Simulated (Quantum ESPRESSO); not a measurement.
# Mn2Sb: parallel and opposed starts, part 2 of 2

A self-consistent run ends on one state, which hangs on the start. Several orders of Mn2Sb are started in Quantum ESPRESSO and their energies compared.

Quantum ESPRESSO 7.5; PBEsol; plane waves with GBRV 1.5 PBEsol potentials, no spin-orbit coupling.

So far: Set-up; Start 1: ferro ++++; Start 2: antiferro ++−−.

### 4. Start 3: antiferro +−+−

Input file pw.in:

```
&CONTROL
  calculation = 'scf'
  prefix = 'pwscf'
  outdir = './tmp'
  pseudo_dir = './pseudo'
  disk_io = 'nowf'
/
&SYSTEM
  ibrav = 0
  celldm(1) = 8
  nat = 6
  ntyp = 3
  ecutwfc = 40
  ecutrho = 280
  nbnd = 57
  occupations = 'smearing'
  smearing = 'fd'
  degauss = 0.0110248
  nspin = 2
  starting_magnetization(1) = 0.2333
  starting_magnetization(2) = -0.2333
  starting_magnetization(3) = 0
/
&ELECTRONS
  conv_thr = 1.2d-08
  electron_maxstep = 150
  mixing_beta = 0.3
/
ATOMIC_SPECIES
Mn1    54.9380 mn_pbesol_v1.5.uspp.F.UPF
Mn2    54.9380 mn_pbesol_v1.5.uspp.F.UPF
Sb    121.7600 sb_pbesol_v1.4.uspp.F.UPF
CELL_PARAMETERS alat
   0.9632878920280    0.0000000000000    0.0000000000000
   0.0000000000000    0.9632878920280    0.0000000000000
   0.0000000000000    0.0000000000000    1.5488667748964
ATOMIC_POSITIONS crystal
Mn1     0.0000000000    0.0000000000    0.0000000000
Mn2     0.5000000000    0.5000000000    0.0000000000
Mn1     0.5000000000    0.0000000000    0.2897000000
Mn2     0.0000000000    0.5000000000    0.7103000000
Sb      0.5000000000    0.0000000000    0.7207000000
Sb      0.0000000000    0.5000000000    0.2793000000
K_POINTS automatic
10 10 6 0 0 0
```

On the command line:

```console
$ OMP_NUM_THREADS=1 mpirun -n 4 pw.x -nk 4 -in pw.in > pw.out
```

What it wrote:

```text
     [... lines left out ...]
Program PWSCF v.7.5 starts
     [... lines left out ...]
     number of atoms/cell      =            6
     [... lines left out ...]
     number of electrons       =        90.00
     number of Kohn-Sham states=           57
     kinetic-energy cutoff     =      40.0000  Ry
     charge density cutoff     =     280.0000  Ry
     scf convergence threshold =      1.2E-08
     [... lines left out ...]
      4 Sym. Ops. (no inversion) found
     [... lines left out ...]
     number of k points=   144  Fermi-Dirac smearing, width (Ry)=  0.0110
     [... lines left out ...]
     iteration # 23     ecut=    40.00 Ry     beta= 0.30
     [... lines left out ...]
     Magnetic moment per site  (integrated on atomic sphere of radius R)
     atom   1 (R=0.267)  charge= 13.7369  magn=  2.7665
     atom   2 (R=0.267)  charge= 13.7371  magn= -2.7668
     atom   3 (R=0.267)  charge= 13.5776  magn=  3.6002
     atom   4 (R=0.267)  charge= 13.5775  magn= -3.6002
     atom   5 (R=0.267)  charge= 12.3822  magn= -0.0009
     atom   6 (R=0.267)  charge= 12.3822  magn=  0.0009
     [... lines left out ...]
     the Fermi energy is    13.7120 ev
!    total energy              =   -1213.44109245 Ry
     estimated scf accuracy    <       0.00000001 Ry
     smearing contrib. (-TS)   =      -0.03470949 Ry
     [... lines left out ...]
     total magnetization       =    -0.00 Bohr mag/cell
     absolute magnetization    =    13.58 Bohr mag/cell
     convergence has been achieved in  23 iterations
```

It took 7.4 min on 4 MPI ranks of Arm Neoverse V2, shared host; peak memory 1.3 GiB; 30 min of CPU time.

Spin moment in the atom's sphere by atom:

```csv
atom,spin moment in the atom's sphere (μB)
Mn1,2.77
Mn2,-2.77
Mn3,3.60
Mn4,-3.60
Sb5,0.00
Sb6,0.00
```

Numbers from this step:

```yaml
smearing_term_ts: 0.4722 eV
magnetization: 0 μB
absolute_magnetization: 13.58 μB
final_state: antiferromagnetic
```

### 5. Run 4, typed as antiferro q=(0,0,1/2) +−+−+−−+

This order needs a doubled cell of 12 atoms. The wavevector q is in fractions of the reciprocal vectors of the crystal's primitive cell, as the cells of these inputs are built from it; moments change sign between cells as cos(2π q·R).

Input file pw.in:

```
&CONTROL
  calculation = 'scf'
  prefix = 'pwscf'
  outdir = './tmp'
  pseudo_dir = './pseudo'
  disk_io = 'nowf'
/
&SYSTEM
  ibrav = 0
  celldm(1) = 8
  nat = 12
  ntyp = 3
  ecutwfc = 40
  ecutrho = 280
  nbnd = 110
  occupations = 'smearing'
  smearing = 'fd'
  degauss = 0.0110248
  nspin = 2
  starting_magnetization(1) = 0.2333
  starting_magnetization(2) = -0.2333
  starting_magnetization(3) = 0
/
&ELECTRONS
  conv_thr = 2.4d-08
  electron_maxstep = 150
  mixing_beta = 0.3
/
ATOMIC_SPECIES
Mn1    54.9380 mn_pbesol_v1.5.uspp.F.UPF
Mn2    54.9380 mn_pbesol_v1.5.uspp.F.UPF
Sb    121.7600 sb_pbesol_v1.4.uspp.F.UPF
CELL_PARAMETERS alat
   0.9632878920280    0.0000000000000    0.0000000000000
   0.0000000000000    0.9632878920280    0.0000000000000
   0.0000000000000    0.0000000000000    3.0977335497928
ATOMIC_POSITIONS crystal
Mn1     0.0000000000    0.0000000000    0.0000000000
Mn2     0.0000000000    0.0000000000    0.5000000000
Mn1     0.5000000000    0.5000000000    0.0000000000
Mn2     0.5000000000    0.5000000000    0.5000000000
Mn1     0.5000000000    0.0000000000    0.1448500000
Mn2     0.5000000000    0.0000000000    0.6448500000
Mn2     0.0000000000    0.5000000000    0.3551500000
Mn1     0.0000000000    0.5000000000    0.8551500000
Sb      0.5000000000    0.0000000000    0.3603500000
Sb      0.5000000000    0.0000000000    0.8603500000
Sb      0.0000000000    0.5000000000    0.1396500000
Sb      0.0000000000    0.5000000000    0.6396500000
K_POINTS automatic
10 10 3 0 0 0
```

What it wrote:

```text
     [... lines left out ...]
Program PWSCF v.7.5 starts
     [... lines left out ...]
     number of atoms/cell      =           12
     [... lines left out ...]
     number of electrons       =       180.00
     number of Kohn-Sham states=          110
     kinetic-energy cutoff     =      40.0000  Ry
     charge density cutoff     =     280.0000  Ry
     scf convergence threshold =      2.4E-08
     [... lines left out ...]
     16 Sym. Ops., with inversion, found ( 8 have fractional translation)
     [... lines left out ...]
     number of k points=    42  Fermi-Dirac smearing, width (Ry)=  0.0110
     [... lines left out ...]
     iteration # 23     ecut=    40.00 Ry     beta= 0.30
     [... lines left out ...]
     Magnetic moment per site  (integrated on atomic sphere of radius R)
     atom   1 (R=0.267)  charge= 13.7403  magn=  2.7669
     atom   2 (R=0.267)  charge= 13.7409  magn= -2.7669
     atom   3 (R=0.267)  charge= 13.7403  magn=  2.7669
     atom   4 (R=0.267)  charge= 13.7409  magn= -2.7669
     atom   5 (R=0.267)  charge= 13.5839  magn=  3.5623
     atom   6 (R=0.267)  charge= 13.5833  magn= -3.5622
     atom   7 (R=0.267)  charge= 13.5833  magn= -3.5622
     atom   8 (R=0.267)  charge= 13.5839  magn=  3.5623
     atom   9 (R=0.267)  charge= 12.3678  magn=  0.0516
     atom  10 (R=0.267)  charge= 12.3672  magn= -0.0516
     atom  11 (R=0.267)  charge= 12.3672  magn= -0.0516
     atom  12 (R=0.267)  charge= 12.3678  magn=  0.0516
     [... lines left out ...]
     the Fermi energy is    13.6090 ev
!    total energy              =   -2426.86512671 Ry
     estimated scf accuracy    <       0.00000002 Ry
     smearing contrib. (-TS)   =      -0.06510249 Ry
     [... lines left out ...]
     total magnetization       =     0.00 Bohr mag/cell
     absolute magnetization    =    26.89 Bohr mag/cell
     convergence has been achieved in  23 iterations
```

Elapsed: 13 min, on 4 MPI ranks; peak memory 1.8 GiB; 51 min of CPU time.

Read from the output:

```yaml
smearing_term_ts: 0.8858 eV
magnetization: 0 μB
absolute_magnetization: 26.89 μB
final_state: antiferromagnetic
largest_moment: 3.562 μB
```

### 6. The states side by side

An order is kept where moments of 0.15 μB or more survive with the typed signs; meshes match where a doubled cell samples the same k points as the first cell.

Ferrimagnetic means that a moment over 0.15 μB on a transition or rare-earth metal, induced ones included, opposes the net moment. Orders:

```csv
start,final state,typed order kept,energy over the lowest (meV a seeded atom),largest site moment (μB),net moment (μB a cell of the first run),mesh matched,CPU time (s)
ferro ++++,ferromagnetic,yes,93.44,3.582,12.76,yes,1012
antiferro ++--,ferrimagnetic,yes,0,3.733,2.237,yes,949.5
antiferro +-+-,antiferromagnetic,yes,71.06,3.6,0,yes,1778
"antiferro q=(0,0,1/2) +-+-+--+",antiferromagnetic,yes,100.1,3.562,0,yes,3065
```

### 7. Outcome

```json
{
 "lowest state found": "ferrimagnetic (from antiferro ++--)",
 "largest site moment": "3.73 μB",
 "next state with moments": "antiferromagnetic, 71.1 meV a seeded atom higher"
}
```

The smearing terms TS of the orders run from 91 to 118 meV a seeded atom, so the differences would change at a smaller width: an order with a larger TS is lowered more by the smearing. Only these 4 starts were compared; other wavevectors, canted and longer-period orders were not. Energies are free energies at an electronic temperature of 1740 K, which lowers moments and differences where the moments are itinerant.

[Logs and program files are shortened in this print: banners, set-up blocks, solver, clock and traceback lines can be left out without a mark of their own.]

[Logs are printed without paths, hosts, clocks, repeated set-up lines and the standing remarks that a program may print on its own settings, such as how far it seeks lower states.]

[Hosts, paths, dates, database ids (printed as entryN), source tags and the programs' standing remarks are cut or masked in the printed files.]

[Where a cell is said to come from a database of computed structures, the database is the Materials Project.]
